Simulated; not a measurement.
# K2MoO4 (C2/m): H_i (bond centre, by O), q = +1

How does the lattice of K2MoO4 (C2/m) respond to H_i (bond centre, by O) at charge +1, and which states lie at the filling edge? The model is a cell of 56 host atoms with 1 H put in.

Calculated with an electronic-structure code; plane-wave PAW DFT, PBEsol; relaxation and single points of a defect supercell at fixed charge in a uniform background.

Most raw output is cut from this account.

### 1. The structure

The cell holds 57 atoms: 16 K, 8 Mo, 32 O and 1 H. Its edges and angles: a = 9.638 Å, b = 11.282 Å, c = 13.703 Å, α = 44.1°, β = 91.4°, γ = 81.4°. It derives from K2MoO4 (space group C2/m). Nearest the centre at fractional (0.436, 0.715, 0.445): H57 at 0.00 Å, Mo23 at 0.88 Å, O29 at 0.89 Å, O55 at 2.21 Å, O36 at 2.23 Å, O43 at 2.23 Å, K14 at 3.08 Å, K9 at 3.09 Å. The cell carries charge +1.

Known beforehand: the electronic dielectric constant, (2.71, 2.75, 2.72), and the static one, principal values (5.40, 6.49, 13.84), from a response run on this crystal (DFPT, PBEsol) at that run's own cell.

The cell's shortest repeat is 9.6 Å.

### 2. Geometry, PBEsol

Each atom starts 0.05 Å or so off its site in a random direction. Forces are taken at one point at (¼, ¼, ¼). The cell holds 1 electron fewer than the neutral one, with a uniform background that keeps it neutral on the whole.

qp1.relax/input.yaml reads:

```yaml
crystal:
  lattice:
    - [-3.24276049, 6.0559037, 6.76040207]
    - [9.04886798, 0.0, 6.73828767]
    - [12.29162847, 6.0559037, -0.0221144]
  atoms:
    - { symbol: K, position: [0.13761593, 0.62723073, 0.36238407] }
    - { symbol: K, position: [0.13761593, 0.62723073, 0.86238407] }
    - { symbol: K, position: [0.63761593, 0.12723073, 0.36238407] }
    - { symbol: K, position: [0.63761593, 0.12723073, 0.86238407] }
    - { symbol: K, position: [0.36238407, 0.87276927, 0.13761593] }
    - { symbol: K, position: [0.36238407, 0.87276927, 0.63761593] }
    - { symbol: K, position: [0.86238407, 0.37276927, 0.13761593] }
    - { symbol: K, position: [0.86238407, 0.37276927, 0.63761593] }
    - { symbol: K, position: [0.20372179, 0.04731594, 0.29627821] }
    - { symbol: K, position: [0.20372179, 0.04731594, 0.79627821] }
    - { symbol: K, position: [0.70372179, 0.54731594, 0.29627821] }
    - { symbol: K, position: [0.70372179, 0.54731594, 0.79627821] }
    - { symbol: K, position: [0.29627821, 0.45268406, 0.20372179] }
    - { symbol: K, position: [0.29627821, 0.45268406, 0.70372179] }
    - { symbol: K, position: [0.79627821, 0.95268406, 0.20372179] }
    - { symbol: K, position: [0.79627821, 0.95268406, 0.70372179] }
    - { symbol: Mo, position: [0.47504714, 0.29941831, 0.02495286] }
    - { symbol: Mo, position: [0.47504714, 0.29941831, 0.52495286] }
    - { symbol: Mo, position: [0.97504714, 0.79941831, 0.02495286] }
    - { symbol: Mo, position: [0.97504714, 0.79941831, 0.52495286] }
    - { symbol: Mo, position: [0.02495286, 0.20058169, 0.47504714] }
    - { symbol: Mo, position: [0.02495286, 0.20058169, 0.97504714] }
    - { symbol: Mo, position: [0.52495286, 0.70058169, 0.47504714] }
    - { symbol: Mo, position: [0.52495286, 0.70058169, 0.97504714] }
    - { symbol: O, position: [0.41436176, 0.51096924, 0.34694589] }
    - { symbol: O, position: [0.41436176, 0.51096924, 0.84694589] }
    - { symbol: O, position: [0.91436176, 0.01096924, 0.34694589] }
    - { symbol: O, position: [0.91436176, 0.01096924, 0.84694589] }
    - { symbol: O, position: [0.34694589, 0.72772311, 0.41436176] }
    - { symbol: O, position: [0.34694589, 0.72772311, 0.91436176] }
    - { symbol: O, position: [0.84694589, 0.22772311, 0.41436176] }
    - { symbol: O, position: [0.84694589, 0.22772311, 0.91436176] }
    - { symbol: O, position: [0.08563824, 0.98903076, 0.15305411] }
    - { symbol: O, position: [0.08563824, 0.98903076, 0.65305411] }
    - { symbol: O, position: [0.58563824, 0.48903076, 0.15305411] }
    - { symbol: O, position: [0.58563824, 0.48903076, 0.65305411] }
    - { symbol: O, position: [0.15305411, 0.77227689, 0.08563824] }
    - { symbol: O, position: [0.15305411, 0.77227689, 0.58563824] }
    - { symbol: O, position: [0.65305411, 0.27227689, 0.08563824] }
    - { symbol: O, position: [0.65305411, 0.27227689, 0.58563824] }
    - { symbol: O, position: [0.13656592, 0.22467252, 0.36343408] }
    - { symbol: O, position: [0.13656592, 0.22467252, 0.86343408] }
    - { symbol: O, position: [0.63656592, 0.72467252, 0.36343408] }
    - { symbol: O, position: [0.63656592, 0.72467252, 0.86343408] }
    - { symbol: O, position: [0.36343408, 0.27532748, 0.13656592] }
    - { symbol: O, position: [0.36343408, 0.27532748, 0.63656592] }
    - { symbol: O, position: [0.86343408, 0.77532748, 0.13656592] }
    - { symbol: O, position: [0.86343408, 0.77532748, 0.63656592] }
    - { symbol: O, position: [0.47534799, 0.14239928, 0.02465201] }
    - { symbol: O, position: [0.47534799, 0.14239928, 0.52465201] }
    - { symbol: O, position: [0.97534799, 0.64239928, 0.02465201] }
    - { symbol: O, position: [0.97534799, 0.64239928, 0.52465201] }
    - { symbol: O, position: [0.02465201, 0.35760072, 0.47534799] }
    - { symbol: O, position: [0.02465201, 0.35760072, 0.97534799] }
    - { symbol: O, position: [0.52465201, 0.85760072, 0.47534799] }
    - { symbol: O, position: [0.52465201, 0.85760072, 0.97534799] }
    - { symbol: H, position: [0.436133, 0.714567, 0.4445] }
  host:
    repeats: [1, 1, 1]
    atoms:
      - { symbol: K, position: [0.13761593, 0.62723073, 0.36238407] }
      - { symbol: K, position: [0.13761593, 0.62723073, 0.86238407] }
      # ... 54 more atoms of the perfect host
total_charge: 1
basis:
  ecutwfc: 420
  xc_grid: 2
hamiltonian:
  xc: pbesol
kpoints:
  mp_grid: { grid: [1, 1, 1], shift: [0.25, 0.25, 0.25] }
scf:
  occupations: { method: fixed }
  max_iter: 60
output:
  forces: true
  charged_corrections:
    epsilon: [2.71, 2.75, 2.72]
    static_epsilon: [[6.43, 0.0, -0.24], [0.0, 13.84, 0.0], [-0.24, 0.0, 5.46]]
    defect_position: [0.436133, 0.714567, 0.4445]
relax:
  f_tol: 0.02
  max_steps: 80
  random_displacement: { amplitude: 0.05, seed: 5692 }
checkpoint:
  write: "../qp1.relax.run"
  compress: false
  write_wavefunctions: true
  write_every: 100000
```

The run is started by

```
$ dft run input.yaml --threads 4 --pin off --max-ram 7536MiB --backend cpu --events-out ev --progress --plain --runs-dir out
```

Run time: 5.4 min. Hardware: 4 threads of Arm Neoverse V1, shared host; peak memory 1.9 GiB; 21 min of CPU time.

Step by step:

```
step  energy less that of the first step (eV)  largest force component (eV/Å)
   1                                   0.0000                         98.4701
   2                                 -19.6301                         15.4844
   3                                 -23.3139                          8.3488
   4                                 -24.8107                          3.1326
   5                                 -25.3445                          2.7923
   6                                 -25.9000                          3.2045
   7                                 -26.6314                          4.2181
   8                                 -27.7794                          4.4151
   9                                 -28.8412                          3.1438
  10                                 -29.5218                          2.3827
  11                                 -29.8393                          0.7501
  12                                 -29.9023                          1.3240
  13                                 -29.9701                          0.5492
  14                                 -29.9860                          0.2717
  15                                 -29.9951                          0.0894
  16                                 -29.9891                          0.1738
  17                                 -29.9990                          0.0398
  18                                 -29.9992                          0.0631
  19                                 -30.0008                          0.0303
  20                                 -30.0009                          0.0564
  21                                 -30.0011                          0.0162
  22                                 -30.0011                          0.0162
```

Relaxation step 16 was tried and not accepted.

The atoms that moved most (Å, from the sites as typed, ahead of the random displacement, the mean shift of all atoms taken out):

```
atom      dx      dy      dz  length
 H57  -1.324  -0.675  -0.956   1.768
 O25   0.412   0.028   0.036   0.414
 O29  -0.347   0.060   0.000   0.353
 O43   0.028   0.329   0.105   0.347
  K1   0.085  -0.310  -0.117   0.342
  K5  -0.078  -0.305   0.125   0.339
 O46   0.050   0.264  -0.047   0.273
 O50   0.090  -0.154   0.063   0.189
```

The largest force component ends at 0.0162 eV/Å, within the tolerance of 0.02 eV/Å. The energy fell by 30.00 eV, counted from the randomly displaced start.

Neighbours of H57 at the end:

```csv
atom,distance (Å)
O29,1.107
O25,1.342
Mo23,2.482
Mo18,2.596
K5,2.686
K1,2.687
O43,3.034
O46,3.040
```

### 3. Single point on the relaxed structure

Defect states can disperse in a cell of this size, so the energy is taken again at a 2×2×2 shifted mesh, on the relaxed structure. This run also reports how far each state near the gap is spread.

The sampling is now a 2×2×2 shifted mesh.

qp1.point/input.yaml reads:

```yaml
crystal:
  checkpoint: "../qp1.relax.run"
  host: checkpoint
total_charge: 1
basis:
  ecutwfc: 420
  xc_grid: 2
hamiltonian:
  xc: pbesol
kpoints:
  mp_grid: { grid: [2, 2, 2], shift: [0.5, 0.5, 0.5] }
scf:
  occupations: { method: fermi_dirac, width: 0.01 }
  max_iter: 60
output:
  forces: true
  eigenvalues: true
  charged_corrections:
    epsilon: [2.71, 2.75, 2.72]
    static_epsilon: [[6.43, 0.0, -0.24], [0.0, 13.84, 0.0], [-0.24, 0.0, 5.46]]
    defect_position: [0.436133, 0.714567, 0.4445]
  eigenstates: { localisation: true }
  populations: true
  band_densities: [{ bands: [v1, v1] }, { bands: [c1, c1] }]
  write_density: true
  write_potential: true
  volumetric_format: npy
  elf: true
checkpoint:
  read: "../qp1.relax.run"
  write: "../qp1.point.run"
  compress: false
  write_wavefunctions: false
  write_every: 100000
```

Run time: 99 s. Hardware: 4 threads; peak memory 5 GiB; 6.5 min of CPU time.

Under PBEsol at a 2×2×2 shifted mesh the largest force component on this structure is 0.02 eV/Å.

From eigenstates.tsv, first k-point; energies on the run's zero. The participation number counts the atoms that a state is spread over, of 57; bands count from 0.

```
spin  band  energy (eV)  occupation  participation  largest share on  share
both   218        3.374        2.00           18.6               O52   0.10
both   219        3.378        2.00           17.4               O56   0.11
both   220        3.418        2.00           18.4               O48   0.10
both   221        3.451        2.00           18.2               O56   0.10
both   222        3.482        2.00            9.3               O52   0.18
both   223        3.518        2.00           14.5               O56   0.12
both   224        7.339        0.00            3.9              Mo23   0.47
both   225        7.455        0.00            3.3              Mo23   0.52
both   226        7.767        0.00            3.5              Mo18   0.50
both   227        7.842        0.00            4.1              Mo18   0.45
both   228        8.127        0.00           14.7              Mo22   0.18
```

Under PBEsol at the first k-point of a 2×2×2 shifted mesh, the highest filled state is spread over 14 of 57 atoms, and the lowest empty one, 3.82 eV above it, is spread over 4 of 57 atoms.

Valence electrons by atom (Löwdin), nearest atoms first, with the excess over far atoms of the same element, which can also hold differences between inequivalent host sites (the log counts sites from 0):

```csv
atom,distance from the centre (Å),electrons,excess
O29,0.89,6.692,-0.012
Mo23,1.01,12.418,-0.036
H57,1.77,0.667,-
O55,2.15,6.628,-0.076
O36,2.29,6.620,-0.084
O43,2.40,6.626,-0.078
O25,3.04,6.706,0.002
K9,3.12,8.183,-0.001
```

Smooth density of the highest filled band in the ac plane at fractional y = 0.715, through the centre, with atoms of Mo and O within 0.45 Å of it.

Ten steps, logarithmic in the rise over the least value, from '_' (0.00 Å⁻³) to '@' (0.15 Å⁻³), each cell a mean:
```
::..________..--**%%**--....______......____..==**%%**
..__________..--##@@@@++::..____::++++==::__..::==++--
______________::**@@@@**--__::==**%%@@**--______......
______________..--====--..__--**%%##++==::____________
____________________________..--==--__________________
______________________________....____________________
____________________________________________..--==--..
______......________________________________::**##++--
______..::::..________________________________--==--::
______--++++--..______________________________________
______::----::..______________________________________
..____________________________________________..::----
--____________________________________________..--++++
::____________________________________________..::----
________________________________........__________....
__________________________________..__________________
______________________________________________________
________________________________________________......
________..____________________________________--====::
..__..::--..______________________________..::==**++--
____..--====::________________......______..::::----::
____..++####==::____________..::::::..______..________
..__..--++==--..____________..::--::..________________
::..____....__..::----::______....__________..::==++::
```
Columns run along a (9.6 Å), rows up along c (13.7 Å). Atoms in or near the plane, at fractional coordinates: Mo at (0.54, 0.48), Mo at (0.52, 0.98), O at (0.37, 0.41), O at (0.35, 0.92), O at (0.15, 0.09), O at (0.67, 0.39), O at (0.63, 0.86).

Smooth density of the lowest empty band in the ac plane at fractional y = 0.715, through the centre, with atoms of Mo and O within 0.45 Å of it.

Ten steps, logarithmic in the rise over the least value, from '0' (0.00 Å⁻³) to '9' (0.46 Å⁻³), each cell a mean:
```
000000000000000000000000000
000000000000000000000000000
000000000000000000000000000
000000000000000000000000000
000000000000000000000000000
000000000000000000000000000
000000000000000000000000000
000000000000000000000000000
000000000000000000000000000
000000000000000000000000000
000000000001014520000000000
000000000024668961000000000
000000000026999852000000000
000000024533578722543100000
000000014541257526753100000
000000000120022037720000000
000000000110000013210000000
000000000000000000000000000
000000000000000000000000000
000000000000000000000000000
000000000000000000000000000
000000000000000000000000000
000000000000000000000000000
000000000000000000000000000
```
Columns run along a (9.6 Å), rows up along c (13.7 Å). Atoms in or near the plane, at fractional coordinates: Mo at (0.54, 0.48), Mo at (0.52, 0.98), O at (0.37, 0.41), O at (0.35, 0.92), O at (0.15, 0.09), O at (0.67, 0.39), O at (0.63, 0.86).

Electrostatic potential energy in the ac plane at fractional y = 0.715, through the centre, with atoms of Mo and O within 0.45 Å of it. With pseudopotentials it is smooth inside the atoms' cores, unlike the true potential.

Ten even steps from '0' (-43 eV) to '9' (10 eV), each cell a mean:
```
899999998666100027999999854
999999983005310146899999999
999899996458877620389999999
987668999999999832489999999
985457999999999999999999999
988788999999999999999999999
999999999999999999999998899
999999999999999999999973379
778855999999999999999996677
147755999999999999999999852
147999999999887789999999851
678999999998621147999999974
799999999987300006899999975
999999997324410035579999999
998999995103776750028999999
865679998768999984369999999
742368999999999999999999999
865689999999999999999999999
999999999999999999999998899
999999999999999999999974479
788645999999999999999986677
147645999999999999999999752
147999999999887889999999741
689999999998410158999999854
```
Columns run along a (9.6 Å; values clipped at the 3rd and 97th percentile), rows up along c (13.7 Å). Atoms in or near the plane, at fractional coordinates: Mo at (0.54, 0.48), Mo at (0.52, 0.98), O at (0.37, 0.41), O at (0.35, 0.92), O at (0.15, 0.09), O at (0.67, 0.39), O at (0.63, 0.86).

### 4. One more run at this charge

The same structure is run with another model, to see what that does to the forces and levels; the change is named below.

qp1.try0/input.yaml reads:

```yaml
crystal:
  lattice:
    - [-3.24276049, 6.0559037, 6.76040207]
    - [9.04886798, 0.0, 6.73828767]
    - [12.29162847, 6.0559037, -0.0221144]
  atoms:
    - { symbol: K, position: [0.10214502, 0.64463116, 0.34715013] }
    - { symbol: K, position: [0.13991573, 0.62507495, 0.86602928] }
[... 2 atom lines left out ...]
    - { symbol: K, position: [0.34717998, 0.90574433, 0.10297587] }
[... 3 atom lines left out ...]
    - { symbol: K, position: [0.20450496, 0.05242004, 0.29415616] }
[... 4 atom lines left out ...]
    - { symbol: K, position: [0.29003242, 0.45353993, 0.70634558] }
[... 8 atom lines left out ...]
    - { symbol: Mo, position: [0.53924061, 0.69627389, 0.47857503] }
[... 1 atom line left out ...]
    - { symbol: O, position: [0.40192628, 0.52808807, 0.36455647] }
[... 3 atom lines left out ...]
    - { symbol: O, position: [0.36601989, 0.70787663, 0.40571581] }
[... 6 atom lines left out ...]
    - { symbol: O, position: [0.59239085, 0.49381106, 0.65817147] }
[... 1 atom line left out ...]
    - { symbol: O, position: [0.1581078, 0.77857432, 0.57958358] }
[... 4 atom lines left out ...]
    - { symbol: O, position: [0.66831984, 0.70774296, 0.38654071] }
[... 11 atom lines left out ...]
    - { symbol: O, position: [0.51593396, 0.86484273, 0.46491121] }
[... 1 atom line left out ...]
    - { symbol: H, position: [0.38204282, 0.62599998, 0.38766363] }
  host:
    repeats: [1, 1, 1]
    atoms:
      - { symbol: K, position: [0.13761593, 0.62723073, 0.36238407] }
      - { symbol: K, position: [0.13761593, 0.62723073, 0.86238407] }
      # ... 54 more atoms of the perfect host
total_charge: 1
basis:
  ecutwfc: 420
  xc_grid: 2
hamiltonian:
  xc: lda
kpoints:
  mp_grid: { grid: [1, 1, 1], shift: [0.25, 0.25, 0.25] }
scf:
  occupations: { method: fixed }
  mixing: { preconditioner: kerker_dos }
  max_iter: 60
output:
  forces: true
  eigenvalues: true
  charged_corrections:
    epsilon: [2.71, 2.75, 2.72]
    static_epsilon: [[6.43, 0.0, -0.24], [0.0, 13.84, 0.0], [-0.24, 0.0, 5.46]]
    defect_position: [0.436133, 0.714567, 0.4445]
```

The job ended after 32 s (4 threads; peak memory 1.7 GiB).

The change under test: scf.mixing.preconditioner = "kerker_dos" and hamiltonian.xc = "lda" (was "pbesol"). Keys that steer the run, such as step limits, occupations and the start, can differ too, as the input shows.

With another functional, other potentials or another cell content the total energies don't compare. The largest force component is 0.212 eV/Å, against 0.016 at the end of the first run.

From the caveats of place-levels on the PBEsol run of this state at a 2×2×2 shifted mesh, each cut to its opening words:

- charge +1: it parts from the run at its places by a charge that spreads by about 2.4 Å along one vector (1.3 Å or more is wide), by its potential at epsilon [2.71, 2.75, [...]
- charge +1: its displacements don't fall off away from the defect: farther atoms stand 0.08 Å off the host's places

### 5. Summary of results

| Item | Value |
| --- | --- |
| charge | +1 |
| total moment | none, the run has no spin polarisation |
| energy gained in the first finished relaxation of this state as set up | 30.00 eV, from the start as set up |
| largest displacement from the places given at the start | 1.77 Å |
| neighbours of H57 | O 1.11, O 1.34, Mo 2.48, Mo 2.60, K 2.69, K 2.69 Å |
| highest filled state at the first k-point | spread over 14 of 57 atoms |
| lowest empty state at the first k-point | 3.82 eV above it, spread over 4 of 57 atoms |

In words: At charge +1 the cell relaxes by 30.00 eV from its start (a figure that depends in part on that start) in its first finished relaxation; after the last one (PBEsol) atoms stand up to 1.77 Å from the places given at the start; at the first k-point the highest filled state is spread over 14 of 57 atoms and the lowest empty one lies 3.82 eV above it. place-levels (PBEsol) holds charge +1 at 0 μB, and puts (+1/0) at 3.62 eV above the valence top, with a gap of 4.33 eV. The energy fell by 30.001 eV from the randomly displaced start; against the sites as typed, H57 ends farthest off, by 1.77 Å, once the mean shift is taken out. H57 ends 1.77 Å from where it was put, so the defect's name tells the start alone. Against a neutral run at the same places, place-levels reads the difference in charge as wide (2.45 Å where it is widest against the cell, wide from 1.32 Å); the carrier so read can be that of either run. What this leaves open: PBEsol makes the gap too small and tends to spread out bound carriers.

[Logs are printed without paths, hosts, clocks, repeated set-up lines and the standing remarks that a program may print on its own settings, such as how far it seeks lower states.]

[Hosts, paths, dates, database ids (printed as entryN), source tags and the programs' standing remarks are cut or masked in the printed files.]

[A defect's name tells the site on which it was built; relaxed atoms can leave that site.]

[For some hosts the program warned that the k-mesh of the response run may be too coarse for force constants and the static dielectric constant; such warnings are not shown here.]
